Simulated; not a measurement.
# Relaxing ThTi2O6 (C2/m) (72 atoms)

Aim: bring ThTi2O6 (C2/m) (72 atoms) to a nearby minimum of the energy and see what moves.

Program: an electronic-structure code. Level of theory: Kohn-Sham DFT, PBE, norm-conserving pseudopotentials, plane waves. Results are calculated unless marked as measured.

This is a report of a sequence of runs, with most program output left out.

### 1. The structure

The cell holds 72 atoms: 8 Th, 16 Ti and 48 O. Its edges and angles: a = 9.822 Å, b = 7.648 Å, c = 14.072 Å, α = 90.0°, β = 118.8°, γ = 90.0°. It derives from ThTi2O6 (C2/m), repeated 1×2×2. ThTi2O6, space group C2/m, structure from the Crystallography Open Database, 1 x 2 x 2 conventional cells; every coordinate displaced by a Gaussian of 0.02 Å.

Before any run, some limits are plain. Only the Γ point is sampled, in a cell whose shortest periodic width is 8 Å. No spin–orbit coupling is included, so levels derived from the heavy atoms are approximate.

### 2. Single point at the start

The forces at the start show how far the geometry lies from a minimum of this functional.

Input file input.yaml:

```yaml
crystal:
  lattice:
    - [9.822, 0.0, 0.0]
    - [0.0, 7.648, 0.0]
    - [-6.78784, 0.0, 12.32665]
  atoms:
    - { symbol: Th, position: [0.99931, 0.00106, 0.99998] }
    - { symbol: Th, position: [0.49982, 0.25036, 0.00113] }
    - { symbol: Ti, position: [0.81807, 0.00042, 0.19456] }
    - { symbol: Ti, position: [0.17416, 0.00078, 0.30264] }
    - { symbol: Ti, position: [0.3213, 0.24901, 0.19379] }
    - { symbol: Ti, position: [0.67748, 0.25011, 0.30226] }
    - { symbol: O, position: [0.79685, 0.24912, 0.20401] }
    - { symbol: O, position: [0.2023, 0.24769, 0.29505] }
[... 60 atom lines left out ...]
    - { symbol: O, position: [0.66256, 0.50428, 0.56046] }
    - { symbol: O, position: [0.33738, 0.50058, 0.94235] }
    - { symbol: O, position: [0.16086, 0.7517, 0.55864] }
    - { symbol: O, position: [0.83968, 0.7531, 0.94316] }
kpoints:
  mp_grid: { grid: [1, 1, 1] }
hamiltonian:
  xc: pbe
  pseudopotentials: { kind: nc, accuracy: standard }
scf:
  occupations: { method: fixed }
output:
  forces: true
```

The run is started by

```console
dft run input.yaml --threads 8 --pin off --max-ram 15872MiB --backend cpu --events-out ev --progress --plain --runs-dir out
```

Wall time 19 s (8 threads of Intel Xeon at 2.60GHz (Ice Lake), shared host); peak memory 4.3 GiB.

Read from the output:

| Quantity | Value |
| --- | --- |
| free energy | -85337.7958 eV |
| free energy per atom | -1185.2472 eV/atom |
| SCF cycles | 13 |
| r.m.s. force component | 0.9361 eV/Å |
| longest force | 2.644 eV/Å |
| Fermi energy | 9.467 eV |

The r.m.s. force component of 0.94 eV/Å sets the starting point.

Neighbours are counted within 2.64 Å (O-Ti), 3.18 Å (O-Th).

Length of the force by element and coordination:

```
element  coordination  atoms  mean length of the force (eV/Å)  spread  least   most
      O           all     48                             1.65   0.350  0.844   2.28
      O             3     32                             1.56   0.382  0.844   2.28
      O             4     16                             1.84   0.157   1.58   2.21
     Th           all      8                            0.616   0.233  0.187  0.973
     Ti           all     16                             1.67   0.521  0.776   2.64
```

### 3. Relaxation

The atoms are relaxed in the fixed cell, aiming at the force tolerance of the input.

input.yaml, as its differences from that of step 2:

```diff
@@ -16 +16,4 @@
   forces: true
+relax:
+  f_tol: 0.03
+  max_steps: 60
```

It took 71 s on 8 threads; peak memory 4.3 GiB.

The steps of the relaxation:

```
step  energy less that of the first step (eV)  largest force component (eV/Å)
   1                                   0.0000                          2.2289
   2                                  -3.3229                          1.4927
   3                                  -3.7994                          1.3420
   4                                  -4.2633                          0.1379
   5                                  -4.2723                          0.0184
   6                                  -4.2723                          0.0184
```

The atoms that moved most (Å):

```
atom      dx      dy      dz  length
  O9  -0.236  -0.016  -0.073   0.248
 O44   0.199   0.010   0.063   0.209
 O26   0.176  -0.002   0.096   0.201
 O62   0.198  -0.002   0.026   0.200
 O45  -0.176   0.000  -0.087   0.196
 O10   0.184  -0.006   0.064   0.195
  O8   0.177   0.018   0.051   0.185
  O7  -0.178   0.007  -0.048   0.184
```

The relaxation changed the energy by -59.3 meV/atom, and atoms moved by 0.10 Å r.m.s., 0.25 Å at most.

### 4. Local order after relaxation

Bonds before and after, by the cutoffs listed below:

```
pair  bonds before  bonds after  mean before (Å)  mean after (Å)  spread before (Å)  spread after (Å)
O-Ti            96           96            1.966           1.976              0.132             0.094
O-Th            64           64            2.507           2.451              0.263             0.213
```

Density 6.08 g/cm³, 12.86 Å³ an atom.

Pair distribution functions g(r), in bins of 0.2 Å:

```
r (Å)  total   O-O  O-Ti  O-Th  Ti-Ti  Ti-Th  Th-Th
 1.80   1.29  0.00  4.37  0.00   0.00   0.00   0.00
 2.00   1.70  0.00  5.72  0.00   0.00   0.00   0.00
 2.20   0.51  0.00  1.70  0.00   0.00   0.00   0.00
 2.40   1.45  0.42  0.00  8.50   0.00   0.00   0.00
 2.60   1.48  3.33  0.00  0.00   0.00   0.00   0.00
 2.80   0.58  0.67  0.00  1.93   0.00   0.00   0.00
 3.00   1.14  2.28  0.00  0.00   2.52   0.00   0.00
 3.20   0.89  1.50  0.00  0.00   4.57   0.00   0.00
 3.40   0.59  1.32  0.00  0.00   0.00   0.00   0.00
 3.60   0.69  0.00  1.14  0.00   0.00   7.20   0.00
 3.80   1.32  1.39  0.00  1.08   3.15   6.29   6.30
 4.00   1.22  0.83  2.90  0.00   0.00   0.00   0.00
 4.20   0.77  0.00  1.70  1.76   0.00   0.00   0.00
 4.40   1.29  0.78  2.43  1.53   0.00   0.00   0.00
 4.60   0.91  1.32  0.36  1.50   0.00   0.00   0.00
 4.80   1.42  0.50  1.99  3.42   1.94   0.00   0.00
 5.00   0.62  0.98  0.62  0.00   0.00   0.00   0.00
 5.20   1.23  2.03  0.29  0.00   3.31   0.00   6.60
 5.40   1.62  1.90  0.26  2.11   1.62   6.27   0.00
 5.60   0.18  0.24  0.00  0.51   0.00   0.00   0.00
 5.80   0.74  0.46  1.37  0.89   0.00   0.00   0.00
 6.00   1.11  1.44  0.86  1.25   0.62   0.00   0.00
 6.20   0.98  0.86  1.01  0.80   1.17   2.38   0.00
 6.40   0.86  0.95  1.12  0.00   0.00   2.19   0.00
 6.60   1.04  1.28  1.05  0.00   2.10   0.00   4.20
 6.80   1.04  0.77  1.00  2.01   0.00   2.04   0.00
 7.00   1.19  0.95  1.73  1.23   0.94   0.00   1.86
 7.20   0.98  0.17  1.77  1.79   1.34   0.90   0.00
```

Bonds by pair of elements; cutoffs follow the first minimum of g(r), held within bounds set by covalent radii, and pairs that aren't listed don't count as bonded:

```
pair A-B  cutoff (Å)  bonds  mean length (Å)  spread (Å)  shortest (Å)  B about A  A about B
    O-Ti        2.64     96             1.98       0.094          1.85          2          6
    O-Th        3.18     64             2.45       0.213          2.31       1.33          8
```

How many atoms have how many bonded neighbours:

```
element  mean   3   4   6  8
      O  3.33  32  16   0  0
     Th     8   0   0   0  8
     Ti     6   0   0  16  0
```

Bond angles (no mean is given where the spread exceeds 20°):

```
  angle  count  mean (°)  spread (°)
 O-Ti-O    240         -           -
 O-Th-O    224         -           -
Th-O-Ti    112       111        14.8
Ti-O-Ti     64         -           -
Th-O-Th     16       110           0
```

Bond length by coordination (bonds to H left out):

```
element  coordination  atoms  mean bond length (Å)
      O             3     32                  2.13
      O             4     16                  2.22
```

First main peaks of g(r), for some of the pairs, lie near 2.64 Å (O-O), 1.97 Å (O-Ti), 2.33 Å (O-Th), 3.12 Å (Ti-Ti), 3.58 Å (Ti-Th) and 3.83 Å (Th-Th). With the cutoffs above, 67 % of O atoms have 3, all Th atoms have 8 and all Ti atoms have 6 bonded neighbours.

### 5. Single point at the relaxed geometry

One more single point at the end of the walk gives the fuller output and checks the residual forces.

Input file input.yaml:

```yaml
crystal:
  lattice:
    - [9.822, 0.0, 0.0]
    - [0.0, 7.648, 0.0]
    - [-6.78784, 0.0, 12.32665]
  atoms:
    - { symbol: Th, position: [0.99948, 7.0e-05, 0.99971] }
    - { symbol: Th, position: [0.5003, 0.24998, 0.99998] }
    - { symbol: Ti, position: [0.82291, 0.99982, 0.19512] }
    - { symbol: Ti, position: [0.17656, 0.00018, 0.30443] }
    [... 62 atom lines left out ...]
    - { symbol: O, position: [0.47772, 0.75022, 0.65581] }
    - { symbol: O, position: [0.52172, 0.74983, 0.84369] }
    - { symbol: O, position: [0.65614, 0.50023, 0.55309] }
    - { symbol: O, position: [0.34337, 0.49971, 0.94635] }
    - { symbol: O, position: [0.1563, 0.74988, 0.55303] }
    - { symbol: O, position: [0.84316, 0.7501, 0.94638] }
kpoints:
  mp_grid: { grid: [1, 1, 1] }
hamiltonian:
  xc: pbe
  pseudopotentials: { kind: nc, accuracy: standard }
scf:
  occupations: { method: fixed }
output:
  forces: true
  stress: true
  populations: true
  dos:
    method: { smearing: { sigma: 0.08 } }
    de: 0.1
    projected: { site_lists: { O: [O], Th: [Th], Ti: [Ti] } }
  eigenvalues: true
  write_density: true
  write_potential: true
  volumetric_format: npy
```

It took 36 s on 8 threads; peak memory 4.5 GiB.

Read from the output:

```yaml
free_energy: -85342.0681 eV
free_energy_per_atom: -1185.3065 eV/atom
scf_cycles: 14
pressure: 2.43 GPa
r_m_s_force_component: 0.00497 eV/Å
longest_force: 0.02069 eV/Å
fermi_energy: 9.298 eV
spacing_of_highest_filled_and_lowest_empty_level: 3.133 eV
spilling_of_the_projection: 0.002452
```

Löwdin charges by element and coordination (they lack the spilled electrons, 0.022 e an atom on average):

```
element  coordination  atoms  mean charge (e)  spread   least    most
      O           all     48           -0.621  0.0527  -0.691  -0.563
      O             3     32           -0.586  0.0229  -0.609  -0.563
      O             4     16           -0.691  2.0e-4  -0.691  -0.690
     Th           all      8             1.20       0    1.20    1.20
     Ti           all     16             1.36  1.0e-4    1.36    1.36
```

Density of states as counts of states in windows of 1 eV (from the Fermi level), total and the larger projections:

```
from (eV)  to (eV)  total   O p  Ti d   O s  Th p
      -18      -17   25.3   0.3   0.7  15.3   6.4
      -17      -16   37.2   0.2   1.9  29.1   1.2
      -16      -15   25.9   0.1   1.2  21.7   0.3
      -15      -14   16.0   1.2   0.1   0.8  13.9
      -14      -13    9.3   0.7   0.2   2.1   6.0
      -13      -12   17.9   0.7   0.3   5.4  11.2
      -12      -11    4.8   0.3   0.1   1.7   2.6
      -11       -5    0.0   0.0   0.0   0.0   0.0
       -5       -4   12.0   8.6   1.9   0.1   0.0
       -4       -3   73.8  53.1  12.7   0.4   0.2
       -3       -2   50.2  36.6   8.4   0.4   0.8
       -2       -1   72.6  59.9   6.3   0.5   0.8
       -1        0   76.6  68.1   2.7   0.3   1.3
        0        1    2.7   2.4   0.0   0.0   0.1
        1        3    0.0   0.0   0.0   0.0   0.0
        3        4   40.5   3.9  34.2   0.2   0.0
        4        5   55.5   9.4  41.5   0.3   0.0
```

The curve was stored every 0.10 eV, coarse against its broadening of 0.08 eV, so these counts are rough.

With fixed occupations the program's Fermi level is the highest filled level; weight inside the gap is the broadening of levels at its edges.

Between -26 and -18 eV lie 8 more states.

The stored curve holds about 432 of the 656 electrons; the rest, give or take the few that broadening carries across the Fermi level, lie in deeper levels below its range.

The levels nearest the highest filled one (over half full), pooled over k-points and spins:

```
level less the highest filled one (eV)  occupation
                                -0.262           2
                                -0.154           2
                               -0.0986           2
                               -0.0548           2
                               -0.0545           2
                                     0           2
                                  3.13           0
                                  3.23           0
                                  3.34           0
                                  3.38           0
                                  3.44           0
                                  3.51           0
```

Electrostatic potential energy in the ac plane at fractional y = 0.000, with atoms of Th and Ti and O within 0.2 Å of it. With pseudopotentials it is smooth inside the atoms' cores, unlike the true potential.

Ten even steps from '_' (-107 eV) to '@' (16 eV), each cell a mean:
```
--==##@@@@@@@@@@@@**++##@@@@@@@@@@@@@@@@@@@@@@@@%%++..--
##%%@@@@@@@@@@@@**--++%%@@@@@@@@@@@@@@@@@@@@@@@@%%##****
%%##%%@@@@@@%%%%%%%%@@@@@@@@@@@@@@@@@@@@@@@@@@@@@@@@@@%%
----##%%**====##%%@@@@@@@@@@@@@@@@@@@@@@%%%%@@@@@@@@@@##
**%%%%++____::##@@@@@@@@@@@@@@@@@@@@@@**--++%%@@@@@@@@##
@@@@%%++--++##@@@@@@@@@@@@@@@@@@@@@@%%****%%@@%%##%%@@@@
@@@@@@%%%%@@%%**==##@@@@@@@@@@@@@@@@@@@@@@%%==..::**%%@@
++%%@@@@@@@@##==++%%@@@@@@@@@@@@@@@@@@@@%%==____==%%%%++
**@@@@@@@@@@@@@@@@@@@@@@@@@@@@@@@@@@@@@@%%##**##%%%%++--
%%%%%%%%@@@@@@@@@@@@@@@@@@@@@@@@@@@@%%##%%@@@@@@@@@@%%%%
==--++##%%@@@@@@@@@@@@@@@@@@@@@@@@**--==%%@@@@@@@@@@%%**
%%..==##@@@@@@@@@@@@@@@@@@@@@@@@@@####@@@@@@@@@@@@##==--
==--##@@@@@@@@@@@@**++##@@@@@@@@@@@@@@@@@@@@@@@@%%++..--
##%%@@@@@@@@@@@@**--++%%@@@@@@@@@@@@@@@@@@@@@@@@%%##++++
%%##%%@@@@@@%%%%%%%%@@@@@@@@@@@@@@@@@@@@@@@@@@@@@@@@@@@@
----##%%**====##%%@@@@@@@@@@@@@@@@@@@@@@%%%%@@@@@@@@@@##
**%%%%++____::##@@@@@@@@@@@@@@@@@@@@@@**--++%%@@@@@@@@##
@@@@%%++--++##@@@@@@@@@@@@@@@@@@@@@@%%****%%@@%%##%%@@@@
@@@@@@%%%%@@%%**==##@@@@@@@@@@@@@@@@@@@@@@%%==..::**%%@@
++%%@@@@@@@@##==++%%@@@@@@@@@@@@@@@@@@@@%%==____==%%%%++
**@@@@@@@@@@@@@@@@@@@@@@@@@@@@@@@@@@@@@@%%##**##%%%%++--
@@%%%%%%@@@@@@@@@@@@@@@@@@@@@@@@@@@@%%##%%@@@@@@@@@@%%%%
----++##%%@@@@@@@@@@@@@@@@@@@@@@@@**::==%%@@@@@@@@@@%%**
##..--##@@@@@@@@@@@@@@@@@@@@@@@@@@####@@@@@@@@@@@@##==--
```
Columns run along a (9.8 Å; values clipped at the 3rd and 97th percentile), rows up along c (14.1 Å). Atoms in or near the plane, at fractional coordinates: Th at (0.00, 0.00), Ti at (0.82, 0.20), Ti at (0.18, 0.30), O at (0.28, 0.20), O at (0.72, 0.30), O at (0.98, 0.16), O at (0.02, 0.34), O at (0.66, 0.05), O at (0.34, 0.45), Th at (0.00, 0.50), Ti at (0.82, 0.70), Ti at (0.18, 0.80), O at (0.28, 0.70), O at (0.72, 0.80) and more.

Valence density in the ac plane at fractional y = 0.000, with atoms of Th and Ti and O within 0.2 Å of it. It is the smooth field of the valence electrons, not physical close to the nuclei.

Ten even steps from '0' (0.0 e/Å³) to '9' (8.2 e/Å³), each cell a mean:
```
7510000014530000000000000288
1000000146410000000000000122
2320000111000000000000000000
6631255200000000000022100003
4214877100000000001566200013
0014641011000000001441001000
1000001453100000000001578200
5200014641000000000004975124
4100001100000000000002310155
0000000000000000002320000011
5531000000000000145620000002
4951000000000000133100000148
7510000014530000000000000288
1000000146410000000000000122
2320000111000000000000000000
6631255200000000000022100003
4214877100000000001455100013
0014641011000000001441001000
1100001464100000000001578200
5200014641000000000004975125
4100001100000000000002310155
0000000000000000002320000011
4531000000000000145620000001
4951000000000000133100000148
```
Columns run along a (9.8 Å), rows up along c (14.1 Å). Atoms in or near the plane, at fractional coordinates: Th at (0.00, 0.00), Ti at (0.82, 0.20), Ti at (0.18, 0.30), O at (0.28, 0.20), O at (0.72, 0.30), O at (0.98, 0.16), O at (0.02, 0.34), O at (0.66, 0.05), O at (0.34, 0.45), Th at (0.00, 0.50), Ti at (0.82, 0.70), Ti at (0.18, 0.80), O at (0.28, 0.70), O at (0.72, 0.80) and more.

Mean Löwdin charges: O -0.62, Th +1.20, Ti +1.36 e. The largest share in the top eV of filled states is O p (89 % of the projected weight), and in the lowest eV of empty states Ti d (83 % of the projected weight).

Local excerpt of 13 atoms (numbers count through the whole input) about Th56, one of the 8 Th atoms; x, y, z are measured from there.

```
atom      x      y      z  distance (Å)  bonds  Löwdin charge (e)
Th56   0.00   0.00   0.00          0.00      8               1.20
 O50   1.28   0.00  -1.92          2.31      3              -0.61
 O67  -1.27   0.00   1.93          2.31      3              -0.61
 O16  -1.17   1.91  -0.66          2.34      3              -0.56
 O52  -1.17  -1.91  -0.66          2.34      3              -0.56
 O33   1.18   1.91   0.66          2.34      3              -0.56
 O69   1.18  -1.91   0.66          2.34      3              -0.56
 O44  -1.35   0.00  -2.47          2.82      4              -0.69
 O61   1.36   0.00   2.48          2.82      4              -0.69
Ti40  -1.85  -1.91  -2.41          3.59      6               1.36
 Ti4  -1.85   1.91  -2.41          3.59      6               1.36
Ti21   1.85   1.91   2.41          3.59      6               1.36
Ti57   1.85  -1.91   2.41          3.59      6               1.36
```

The column of bonds counts only the pairs O-Ti within 2.64 Å, O-Th within 3.18 Å; other neighbours, such as metal atoms beside each other in a compound, aren't counted, and periodic images can show an atom twice.

### 6. Outcome

- energy change in the relaxation: -59.34 meV/atom
- r.m.s. displacement: 0.101 Å
- largest displacement: 0.248 Å
- free energy per atom: -1185.3065 eV/atom
- density: 6.08 g/cm³
- pressure: 2.43 GPa
- r.m.s. force component: 0.00497 eV/Å
- gap (highest filled to lowest empty level): 3.133 eV
- wall time of the 3 DFT runs: 2.1 min

**Reading.** Relaxation lowers the energy by 59.3 meV/atom and moves atoms by 0.10 Å r.m.s.; the r.m.s. force component goes from 0.94 to 0.0050 eV/Å. By the final cutoffs no bond was broken or made. First to last step the energy falls by 4.272 eV; the largest move, 0.25 Å, is that of O9. The O-Th bonds change most in mean length: from 2.507 Å (spread 0.263) to 2.451 Å (spread 0.213). With the cutoffs above, 67 % of O atoms have 3, all Th atoms have 8 and all Ti atoms have 6 bonded neighbours. The highest filled and lowest empty levels differ by 3.13 eV at Γ alone; the mesh holds the band edges only if they fold onto it, so the gap at this level can be narrower or closed.

**Limits.** The stress is far from hydrostatic: its diagonal is 4.3, 0.7, 2.4 GPa, compression counted positive. The pressure of 2.4 GPa means that a free cell would grow at this level.

[Logs are printed without paths, hosts, clocks, repeated set-up lines and the standing remarks that a program may print on its own settings, such as how far it seeks lower states.]

[Hosts, paths, dates, database ids (printed as entryN), source tags and the programs' standing remarks are cut or masked in the printed files.]
